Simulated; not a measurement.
**Charge state +1 of Cd_Zn in ZnO (P6_3mc)**

Aim: the structure, spin and electronic states of Cd_Zn in ZnO (P6_3mc) with charge +1. The model is a cell of 72 host atoms with 1 Zn taken out and 1 Cd put in.

Main program and level: unnamed code; plane-wave PAW DFT, r2SCAN; relaxation and single points of a defect supercell at fixed charge in a uniform background.

### 1. Set-up

The cell holds 72 atoms: 35 Zn, 36 O and 1 Cd. Its edges and angles: a = 9.705 Å, b = 9.705 Å, c = 10.424 Å, α = 90.0°, β = 90.0°, γ = 120.0°. It derives from ZnO (space group P6_3mc). Nearest the centre at fractional (0.444, 0.556, 0.500): Cd38 at 0.00 Å, O11 at 1.97 Å, O43 at 1.97 Å, O35 at 1.97 Å, O40 at 1.98 Å, Zn9 at 3.21 Å, Zn41 at 3.21 Å, Zn13 at 3.21 Å. The cell carries charge +1.

The host's dielectric constants go in as inputs: (5.30, 5.30, 5.34) for the electrons alone, (10.07, 10.07, 10.93) with the ions, from a response run on this crystal (DFPT, PBEsol) at that run's own cell.

The cell's shortest repeat is 9.7 Å.

The total moment is held at 1 μB.

### 2. Relaxing the atoms, r2SCAN

Each atom starts 0.05 Å or so off its site in a random direction: a symmetric start keeps its symmetry, and would miss off-centre moves and Jahn–Teller distortions. Forces are taken at one point at (¼, ¼, ¼). The cell holds 1 electron fewer than the neutral one, with a uniform background that keeps it neutral on the whole. The electron count is odd, so at least one spin is unpaired; this run locks the moment at 1 μB.

qp1_M1.relax/input.yaml

```yaml
crystal:
  lattice:
    - [9.70468648, 0.0, 0.0]
    - [-4.85234324, 8.40450503, 0.0]
    - [0.0, 0.0, 10.424417]
  atoms:
    - { symbol: Zn, position: [0.22222222, 0.11111111, 0.25020876] }
    - { symbol: Zn, position: [0.11111111, 0.22222222, 0.00020876] }
    - { symbol: O, position: [0.22222222, 0.11111111, 0.43994624] }
    - { symbol: O, position: [0.11111111, 0.22222222, 0.18994624] }
    - { symbol: Zn, position: [0.22222222, 0.11111111, 0.75020876] }
    - { symbol: Zn, position: [0.11111111, 0.22222222, 0.50020876] }
    - { symbol: O, position: [0.22222222, 0.11111111, 0.93994624] }
    - { symbol: O, position: [0.11111111, 0.22222222, 0.68994624] }
    - { symbol: Zn, position: [0.22222222, 0.44444444, 0.25020876] }
    - { symbol: Zn, position: [0.11111111, 0.55555556, 0.00020876] }
    - { symbol: O, position: [0.22222222, 0.44444444, 0.43994624] }
    - { symbol: O, position: [0.11111111, 0.55555556, 0.18994624] }
    - { symbol: Zn, position: [0.22222222, 0.44444444, 0.75020876] }
    - { symbol: Zn, position: [0.11111111, 0.55555556, 0.50020876] }
    - { symbol: O, position: [0.22222222, 0.44444444, 0.93994624] }
    - { symbol: O, position: [0.11111111, 0.55555556, 0.68994624] }
    - { symbol: Zn, position: [0.22222222, 0.77777778, 0.25020876] }
    - { symbol: Zn, position: [0.11111111, 0.88888889, 0.00020876] }
    - { symbol: O, position: [0.22222222, 0.77777778, 0.43994624] }
    - { symbol: O, position: [0.11111111, 0.88888889, 0.18994624] }
    - { symbol: Zn, position: [0.22222222, 0.77777778, 0.75020876] }
    - { symbol: Zn, position: [0.11111111, 0.88888889, 0.50020876] }
    - { symbol: O, position: [0.22222222, 0.77777778, 0.93994624] }
    - { symbol: O, position: [0.11111111, 0.88888889, 0.68994624] }
    - { symbol: Zn, position: [0.55555556, 0.11111111, 0.25020876] }
    - { symbol: Zn, position: [0.44444444, 0.22222222, 0.00020876] }
    - { symbol: O, position: [0.55555556, 0.11111111, 0.43994624] }
    - { symbol: O, position: [0.44444444, 0.22222222, 0.18994624] }
    - { symbol: Zn, position: [0.55555556, 0.11111111, 0.75020876] }
    - { symbol: Zn, position: [0.44444444, 0.22222222, 0.50020876] }
    - { symbol: O, position: [0.55555556, 0.11111111, 0.93994624] }
    - { symbol: O, position: [0.44444444, 0.22222222, 0.68994624] }
    - { symbol: Zn, position: [0.55555556, 0.44444444, 0.25020876] }
    - { symbol: Zn, position: [0.44444444, 0.55555556, 0.00020876] }
    - { symbol: O, position: [0.55555556, 0.44444444, 0.43994624] }
    - { symbol: O, position: [0.44444444, 0.55555556, 0.18994624] }
    - { symbol: Zn, position: [0.55555556, 0.44444444, 0.75020876] }
    - { symbol: Cd, position: [0.44444444, 0.55555556, 0.50020876] }
    - { symbol: O, position: [0.55555556, 0.44444444, 0.93994624] }
    - { symbol: O, position: [0.44444444, 0.55555556, 0.68994624] }
    - { symbol: Zn, position: [0.55555556, 0.77777778, 0.25020876] }
    - { symbol: Zn, position: [0.44444444, 0.88888889, 0.00020876] }
    - { symbol: O, position: [0.55555556, 0.77777778, 0.43994624] }
    - { symbol: O, position: [0.44444444, 0.88888889, 0.18994624] }
    - { symbol: Zn, position: [0.55555556, 0.77777778, 0.75020876] }
    - { symbol: Zn, position: [0.44444444, 0.88888889, 0.50020876] }
    - { symbol: O, position: [0.55555556, 0.77777778, 0.93994624] }
    - { symbol: O, position: [0.44444444, 0.88888889, 0.68994624] }
    - { symbol: Zn, position: [0.88888889, 0.11111111, 0.25020876] }
    - { symbol: Zn, position: [0.77777778, 0.22222222, 0.00020876] }
    - { symbol: O, position: [0.88888889, 0.11111111, 0.43994624] }
    - { symbol: O, position: [0.77777778, 0.22222222, 0.18994624] }
    - { symbol: Zn, position: [0.88888889, 0.11111111, 0.75020876] }
    - { symbol: Zn, position: [0.77777778, 0.22222222, 0.50020876] }
    - { symbol: O, position: [0.88888889, 0.11111111, 0.93994624] }
    - { symbol: O, position: [0.77777778, 0.22222222, 0.68994624] }
    - { symbol: Zn, position: [0.88888889, 0.44444444, 0.25020876] }
    - { symbol: Zn, position: [0.77777778, 0.55555556, 0.00020876] }
    - { symbol: O, position: [0.88888889, 0.44444444, 0.43994624] }
    - { symbol: O, position: [0.77777778, 0.55555556, 0.18994624] }
    - { symbol: Zn, position: [0.88888889, 0.44444444, 0.75020876] }
    - { symbol: Zn, position: [0.77777778, 0.55555556, 0.50020876] }
    - { symbol: O, position: [0.88888889, 0.44444444, 0.93994624] }
    - { symbol: O, position: [0.77777778, 0.55555556, 0.68994624] }
    - { symbol: Zn, position: [0.88888889, 0.77777778, 0.25020876] }
    - { symbol: Zn, position: [0.77777778, 0.88888889, 0.00020876] }
    - { symbol: O, position: [0.88888889, 0.77777778, 0.43994624] }
    - { symbol: O, position: [0.77777778, 0.88888889, 0.18994624] }
    - { symbol: Zn, position: [0.88888889, 0.77777778, 0.75020876] }
    - { symbol: Zn, position: [0.77777778, 0.88888889, 0.50020876] }
    - { symbol: O, position: [0.88888889, 0.77777778, 0.93994624] }
    - { symbol: O, position: [0.77777778, 0.88888889, 0.68994624] }
  host:
    repeats: [3, 3, 2]
    atoms:
      - { symbol: Zn, position: [0.66666667, 0.33333333, 0.50041752] }
      - { symbol: Zn, position: [0.33333333, 0.66666667, 0.00041752] }
      - { symbol: O, position: [0.66666667, 0.33333333, 0.87989248] }
      - { symbol: O, position: [0.33333333, 0.66666667, 0.37989248] }
total_charge: 1
basis:
  ecutwfc: 500
  xc_grid: 2
hamiltonian:
  xc: r2scan
  pseudopotentials: { kind: paw, paw: { folder: soft_1 } }
kpoints:
  mp_grid: { grid: [1, 1, 1], shift: [0.25, 0.25, 0.25] }
magnetization:
  spin_polarized: true
  initial_magnetization: 1
  spin_locking: { lock_magnetization: hard }
scf:
  occupations: { method: fixed }
  max_iter: 100
output:
  forces: true
  charged_corrections:
    epsilon: [5.3, 5.3, 5.34]
    static_epsilon: [10.07, 10.07, 10.93]
    defect_position: [0.444444, 0.555556, 0.500209]
relax:
  f_tol: 0.02
  max_steps: 80
  random_displacement: { amplitude: 0.05, seed: 239 }
checkpoint:
  write: "../qp1_M1.relax.run"
  compress: false
  write_wavefunctions: true
  write_every: 100000
```

Launch:

```sh
dft run input.yaml --threads 4 --pin off --max-ram 15073MiB --backend cpu --events-out ev --progress --plain --runs-dir out
```

Numbers of over 12 decimals in the logs are rounded to 6 here.

Output:

```text
[... repeated set-up lines and file paths are left out, and long positions are rounded to six places ...]
Warning: This run holds its total moment fixed (magnetization.spin_locking.lock_magnetization: hard) and mixes its density by anderson or broyden (scf.mixing.algorithm, typed or taken by auto). [...]
Engine: dft, aarch64-unknown-linux-gnu
Pseudopotentials: kind: paw
Pseudopotential: Zn, paw, valence charge 12, recommended cutoff 500 eV (meta_gga), soft_1/Zn.paw
Pseudopotential: O, paw, valence charge 6, recommended cutoff 500 eV (meta_gga), soft_1/O.paw
Pseudopotential: Cd, paw, valence charge 20, recommended cutoff 500 eV (meta_gga), soft_1/Cd.paw
Functional definition: r2SCAN
  parameter k0 = 0.174
  parameter k1 = 0.065
  parameter a1 = 4.9479
  exchange = r2scan_x(k0 = k0, k1 = k1, a1 = a1)
  correlation = r2scan_c
Crystal: 72 atoms, lattice volume = 850.248 Å³
Basis set: ecut = 500 eV, 21561 PW (Γ), exchange–correlation on 144×144×160 points (8 copies of the dense FFT grid, shifted against one another)
Bands: 400, of which v1, the nominal top of the filled ones, is band 328 counted from 1 (327 counted from 0)
Symmetry: 1 space group operations
k-points: 1
Non-local potential: Zn, projectors of the file, l = 0: 2, l = 1: 2, l = 2: 3, l = 3: 1
Non-local potential: O, projectors of the file, l = 0: 2, l = 1: 2, l = 2: 1
Non-local potential: Cd, projectors of the file, l = 0: 3, l = 1: 2, l = 2: 2, l = 3: 1
PAW form: soft (Blöchl's): semilocal exchange-correlation on the pseudo side does not see the compensation charge
PAW frozen core: Zn, regenerated for the run's functional (the file was generated under x = pbe(κ = 0.804, μ = 0.219515), c = pbe(β = 0.066725))
PAW frozen core: O, regenerated for the run's functional (the file was generated under x = pbe(κ = 0.804, μ = 0.219515), c = pbe(β = 0.066725))
PAW frozen core: Cd, regenerated for the run's functional (the file was generated under x = pbe(κ = 0.804, μ = 0.219515), c = pbe(β = 0.066725))
PAW one-centre angular grid: Zn, 590 points (default); XC on 160 Gauss nodes
PAW one-centre angular grid: O, 302 points (default); XC on 160 Gauss nodes
PAW one-centre angular grid: Cd, 590 points (default); XC on 160 Gauss nodes
Initial density: superposition of atomic densities (chi_scale 0.1, normalization cell, long waves kept (reshape's long-wave potential 0.17 eV rms))
Starting moments: Σ|m| = 1 μB on 72 of 72 sites
Initial wavefunctions: pseudopotential atomic-orbital guess
Functional: x = r2scan, c = r2scan; τ floored in thin density (d = 2e-4 eV/Å³)
SCF iter   1: F=—  HF=-145185.324951 eV  |F-HF|=—  |Δ(HF+E_count)|=         —  Δρ=6.52e-2 (↑6.36e-2 ↓6.52e-2)  dr2=7.71e1  dr2_τ=3.90e-1  dr2_m=2.95e-2  M=1.000 μB ∫|m|=1.056 μB  β_m=1.20  ethr=3.10e-3  ⟨swp⟩=4.0  Hψ=2920  notcnv=0  defer=136
preconditioner: auto → Resta (q_TF=auto, 2.612 Å⁻¹)  ε∞=5.7  [insulator: Δε(μ)=0.020 eV  Ē_g=14.904 eV  n_scr=242 (ndim 8)  ℏωp=32.4 eV  f_vac=0.000  ε∞_Penn≈5.7]
spin=Collinear: Resta preconditioning applied to the charge; magnetization (m = ρ↑ − ρ↓) channel mixes plain (no charge-response kernel on spin).
SCF iter   2: F=—  HF=-145167.712218 eV  |F-HF|=—  |Δ(HF+E_count)|=    1.76e1  Δρ=3.44e-2 (↑3.44e-2 ↓3.37e-2)  dr2=2.49e1  dr2_τ=1.04e-1  dr2_m=4.52e-3  M=1.000 μB ∫|m|=1.194 μB  β_m=1.20  ethr=3.10e-3  ⟨swp⟩=2.0  Hψ=1535  notcnv=0  defer=139  κ⁻¹=1.0e0(r=1)
SCF iter   3: F=—  HF=-145164.328395 eV  |F-HF|=—  |Δ(HF+E_count)|=    3.38e0  Δρ=9.15e-3 (↑8.92e-3 ↓9.15e-3)  dr2=2.83e0  dr2_τ=1.54e-2  dr2_m=4.68e-3  M=1.000 μB ∫|m|=1.252 μB  β_m=1.20  ethr=3.10e-3  ⟨swp⟩=2.0  Hψ=1457  notcnv=0  defer=139  κ⁻¹=1.6e-2(r=2)
SCF iter   4: F=—  HF=-145163.873943 eV  |F-HF|=—  |Δ(HF+E_count)|=   4.54e-1  Δρ=4.84e-3 (↑4.80e-3 ↓4.84e-3)  dr2=6.17e-1  dr2_τ=8.39e-3  dr2_m=1.98e-3  M=1.000 μB ∫|m|=1.225 μB  β_m=1.20  ethr=4.32e-4  ⟨swp⟩=2.0  Hψ=1262  notcnv=0  defer=140  κ⁻¹=9.1e-3(r=3)
SCF iter   5: F=—  HF=-145164.230657 eV  |F-HF|=—  |Δ(HF+E_count)|=   3.57e-1  Δρ=3.82e-3 (↑3.82e-3 ↓3.79e-3)  dr2=2.16e-1  dr2_τ=2.23e-3  dr2_m=4.65e-4  M=1.000 μB ∫|m|=1.238 μB  β_m=1.20  ethr=9.42e-5  ⟨swp⟩=2.0  Hψ=1445  notcnv=0  defer=141  κ⁻¹=1.7e-3(r=4)
SCF iter   6: F=—  HF=-145164.357938 eV  |F-HF|=—  |Δ(HF+E_count)|=   1.27e-1  Δρ=1.99e-3 (↑1.81e-3 ↓1.99e-3)  dr2=6.64e-2  dr2_τ=4.97e-4  dr2_m=2.38e-4  M=1.000 μB ∫|m|=1.239 μB  β_m=1.20  ethr=3.30e-5  ⟨swp⟩=2.0  Hψ=1327  notcnv=0  defer=141  κ⁻¹=3.7e-4(r=5)
SCF iter   7: F=—  HF=-145164.356636 eV  |F-HF|=—  |Δ(HF+E_count)|=   1.30e-3  Δρ=9.41e-4 (↑9.41e-4 ↓8.24e-4)  dr2=1.44e-2  dr2_τ=1.12e-4  dr2_m=2.76e-4  M=1.000 μB ∫|m|=1.239 μB  β_m=1.20  ethr=1.01e-5  ⟨swp⟩=3.0  Hψ=1283  notcnv=0  defer=141  κ⁻¹=1.5e-4(r=6)
SCF iter   8: F=—  HF=-145164.343176 eV  |F-HF|=—  |Δ(HF+E_count)|=   1.35e-2  Δρ=3.66e-4 (↑3.56e-4 ↓3.66e-4)  dr2=2.29e-3  dr2_τ=3.05e-5  dr2_m=1.95e-5  M=1.000 μB ∫|m|=1.239 μB  β_m=1.20  ethr=2.21e-6  ⟨swp⟩=2.0  Hψ=1397  notcnv=0  defer=141  κ⁻¹=4.6e-5(r=7)
SCF iter   9: F=—  HF=-145164.346344 eV  |F-HF|=—  |Δ(HF+E_count)|=   3.17e-3  Δρ=3.10e-4 (↑3.03e-4 ↓3.10e-4)  dr2=9.59e-4  dr2_τ=7.90e-6  dr2_m=4.39e-6  M=1.000 μB ∫|m|=1.239 μB  β_m=1.20  ethr=3.50e-7  ⟨swp⟩=2.0  Hψ=1327  notcnv=0  defer=141  κ⁻¹=6.8e-6(r=8)
[...]
relax step   5: F+E_penalty+E_count = -145166.44528095 eV  Δ(F+E_penalty+E_count) = -1.047e-7 eV  max|allowed force component| = 1.541e-2 eV/Å  Δτ_max = 0.0000 Å  (3 SCF iters, accepted)
NSCF: frozen V_eff on 1 k-points
the band table was solved once a step of the walk had ended and its energy, with any forces and stress, was formed, with the checks that follow a solve (3103 applications of the Hamiltonian). They found nothing against the state; [...]
iter 1 solved again at ethr=3.67e-12 eV; its pass at ethr=3.10e-3 eV (dr2=2.41e-8 eV) is discarded
SCF iter   1: F=—  HF=-145166.445281 eV  |F-HF|=—  |Δ(HF+E_count)|=         —  Δρ=7.62e-7 (↑6.93e-7 ↓7.62e-7)  dr2=2.39e-8  dr2_τ=2.52e-10  dr2_m=3.32e-10  M=1.000 μB ∫|m|=1.247 μB  β_m=1.20  ethr=3.67e-12  ⟨swp⟩=3.0  Hψ=2870  notcnv=0
SCF iter   2: F=-145166.445281 eV  HF=-145166.445281 eV  |F-HF|=1.46e-10  |Δ(HF+E_count)|=   2.36e-9  Δρ=5.51e-7 (↑5.51e-7 ↓5.34e-7)  dr2=1.59e-8  dr2_τ=6.24e-11  dr2_m=1.66e-11  M=1.000 μB ∫|m|=1.247 μB  ethr=3.65e-12  ⟨swp⟩=2.0  Hψ=1463  notcnv=0
SCF 6 converged in 2 iterations: F = -145166.445281 eV  dr2 = 1.59e-8
NSCF: frozen V_eff on 1 k-points
the band table was solved once a step of the walk had ended and its energy, with any forces and stress, was formed, with the checks that follow a solve (2254 applications of the Hamiltonian). They found nothing against the state; [...]
SCF converged after 2 iterations
Stability not checked: this state was not tested for a lower state beside it, because the mixer in use, unlike msr1, does not test its closes by its own steps (another_mixer; see scf.mixing.algorithm and scf.lower_state_search)
Magnetization: 1.0000 μB (328.0000 up, 327.0000 down)
Absolute magnetization: 1.2508 μB (∫|ρ↑−ρ↓|, with the PAW one-centre terms)
Spin contamination: 0.0008 ħ² per cell (⟨S²⟩ above its minimum at these occupations)
Per-site moments (μB) at R_I (Å): [(0.00796613, 0.810109), (0.00723182, 0.811016), (0.021711, 0.811588), [... 69 left out ...]
Free energy (F): -145166.445281 eV
Harris-Foulkes:  -145166.445281 eV  (|F-HF|=1.46e-10)
Internal energy: -145166.445281 eV  (E = F + TS)
E sigma→0 (E₀):  -145166.445281 eV
Fermi energy:    6.843813 (↑ 6.843813, ↓ 6.826364) eV
--- Per-component energies (eV) ---
  E_band       = 413.997789
  E_kinetic    = 11623.670827
  E_local      = -81196.105409  (includes V_loc(G=0)·N_el)
  E_nonlocal   = 31089.746958
  E_hartree    = 30894.899676
  E_xc         = -5117.209210
  E_vxc        = -5641.986294  (∫ρ·V_xc dr)
  E_paw        = -77197.589259  (= ΣΔE_a)
  E_vpaw       = -17585.842556  (= ΣTr[D̂ρ^β])
  E_aug_tail   = 0.011575  (compensation charges beyond the density's cutoff)
  E_vtau       = 334.705180  (kinetic-family band-sum trace: ∫τ·v_τ [+ j·A + Jᵃ·Aᵃ] dr)
  E_ewald      = -55255.764204
  E_core_change = -8.106236  (= ΣΔE_core)
  E_smearing   = -0.000000  (= −TS)
  E_closure    = 0.000000  (closes the sum)
  E_deformation_potential = 14.325880  (in the stress; not in F)
  Σ components = -145166.445281   (vs F -145166.445281, Δ=0.00e0)
--- Forces (eV/Å), atoms counted from 1 ---
  atom   1  Zn    -0.00295795     0.00266895     0.00320619
  atom   2  Zn     0.00020742    -0.00042228    -0.00104180
  [... 6 atoms left out ...]
  atom   9  Zn     0.00121814    -0.00143676     0.00468374
  [... 1 atom left out ...]
  atom  11  O     -0.00631700    -0.00057779    -0.00417279
  [... 1 atom left out ...]
  atom  13  Zn    -0.00373227    -0.00499018    -0.00251722
  [... 19 atoms left out ...]
  atom  33  Zn    -0.00975112     0.00096344     0.00298818
  [... 1 atom left out ...]
  atom  35  O      0.00447035    -0.00106846    -0.00084289
  [... 2 atoms left out ...]
  atom  38  Cd    -0.01197974     0.00529105     0.01586562
  [... 1 atom left out ...]
  atom  40  O      0.00145957    -0.00217712    -0.01148143
  atom  41  Zn    -0.00283759    -0.00248987     0.00422630
  [... 1 atom left out ...]
  atom  43  O      0.00042057     0.01432539    -0.00250487
  [... 1 atom left out ...]
  atom  45  Zn     0.00206703     0.00225839    -0.00059757
  [... 27 atoms left out ...]
  max |Σ_I F_I| component: 3.34e-2 eV/Å
--- Charged-cell corrections in eV (Makov–Payne, q = +1.000 e, ε = [10.070, 10.070, 10.930]) ---
  F (periodic)     = -145166.445281  (uncorrected; the corrections below are reported, never added to it)
  E_corr1          = +0.209311  (monopole, q²α_M/2ε̄L, of the cell on which ε is isotropic)
  F Makov-Payne    = -145166.235970  (F + E_corr1; no measured alignment; for a localised charge, not one spread in a band: unchecked)
  no potential alignment in this run, which stands beside a crystal: run the host's input off dft write-host-input, and read the two finished runs by dft place-levels (neither reads a slab, a wire or a sheet, whose cell leaves a vacuum)
--- Band table (eV) ---
  k-point 0 ↑: bands = ["-96.0506", "-56.2406", "-56.2354", "-56.2247", [... 392 left out ...] "17.9856", "17.9955", "18.0438", "18.0777"]
  k-point 0 ↓: bands = ["-96.0436", "-56.2302", "-56.2285", "-56.2213", [... 392 left out ...] "17.9867", "17.9969", "18.0459", "18.0806"]
--- Relaxed structure (5 steps of the walk, 5 accepted, 0 SCFs on fresh bases) ---
  F+E_penalty+E_count = -145166.44528095 eV   max|allowed force component| = 1.541e-2 eV/Å
  atoms:
    - { symbol: Zn, position: [0.221457, 0.111038, 0.250263] }
    - { symbol: Zn, position: [0.109499, 0.220538, -0.000257] }
    [... 6 atoms left out ...]
    - { symbol: Zn, position: [0.218347, 0.442929, 0.245119] }
    [... 1 atom left out ...]
    - { symbol: O, position: [0.201344, 0.434403, 0.433092] }
    [... 1 atom left out ...]
    - { symbol: Zn, position: [0.218343, 0.442969, 0.755014] }
    [... 19 atoms left out ...]
    - { symbol: Zn, position: [0.556828, 0.442950, 0.244915] }
    [... 1 atom left out ...]
    - { symbol: O, position: [0.564995, 0.434658, 0.432955] }
    [... 2 atoms left out ...]
    - { symbol: Cd, position: [0.443696, 0.555683, 0.500226] }
    [... 1 atom left out ...]
    - { symbol: O, position: [0.444095, 0.555942, 0.708877] }
    - { symbol: Zn, position: [0.556760, 0.781378, 0.245153] }
    [... 1 atom left out ...]
    - { symbol: O, position: [0.565067, 0.798113, 0.433157] }
    [... 1 atom left out ...]
    - { symbol: Zn, position: [0.556877, 0.781602, 0.755020] }
    [... 27 atoms left out ...]
```

Wall time 7.6 min (4 threads of Arm Neoverse V1, shared host); peak memory 5.1 GiB; 30 min of CPU time.

Step by step:

```csv
step,energy less that of the first step (eV),largest force component (eV/Å)
1,0.0000,3.9165
2,-1.5158,1.4567
3,-2.0874,0.1123
4,-2.0956,0.0151
5,-2.0956,0.0154
```

The atoms that moved most (Å, from the sites as typed, ahead of the random displacement, the mean shift of all atoms taken out):

```csv
atom,dx,dy,dz,length
O40,0.001,0.001,0.199,0.199
O11,-0.147,-0.087,-0.070,0.185
O35,0.146,-0.085,-0.071,0.183
O43,0.000,0.169,-0.069,0.182
Zn33,0.026,-0.015,-0.053,0.061
Zn45,0.001,0.030,0.052,0.060
Zn37,0.026,-0.015,0.051,0.060
Zn13,-0.024,-0.015,0.052,0.059
```

The largest force component ends at 0.0154 eV/Å, within the tolerance of 0.02 eV/Å. The energy fell by 2.10 eV, counted from the randomly displaced start.

Neighbours of Cd38 at the end:

```csv
atom,distance (Å)
O11,2.154
O35,2.154
O43,2.154
O40,2.175
O36,3.210
Zn13,3.262
Zn37,3.264
Zn14,3.265
Zn30,3.265
Zn9,3.265
Zn45,3.265
Zn46,3.266
Zn62,3.266
Zn41,3.266
Zn6,3.267
Zn70,3.267
```

(Continued in part 2 of 2.)

[Logs are printed without paths, hosts, clocks, repeated set-up lines and the standing remarks that a program may print on its own settings, such as how far it seeks lower states.]

[Hosts, paths, dates, database ids (printed as entryN), source tags and the programs' standing remarks are cut or masked in the printed files.]

[A defect's name tells the site on which it was built; relaxed atoms can leave that site.]

[For some hosts the program warned that the k-mesh of the response run may be too coarse for force constants and the static dielectric constant; such warnings are not shown here.]
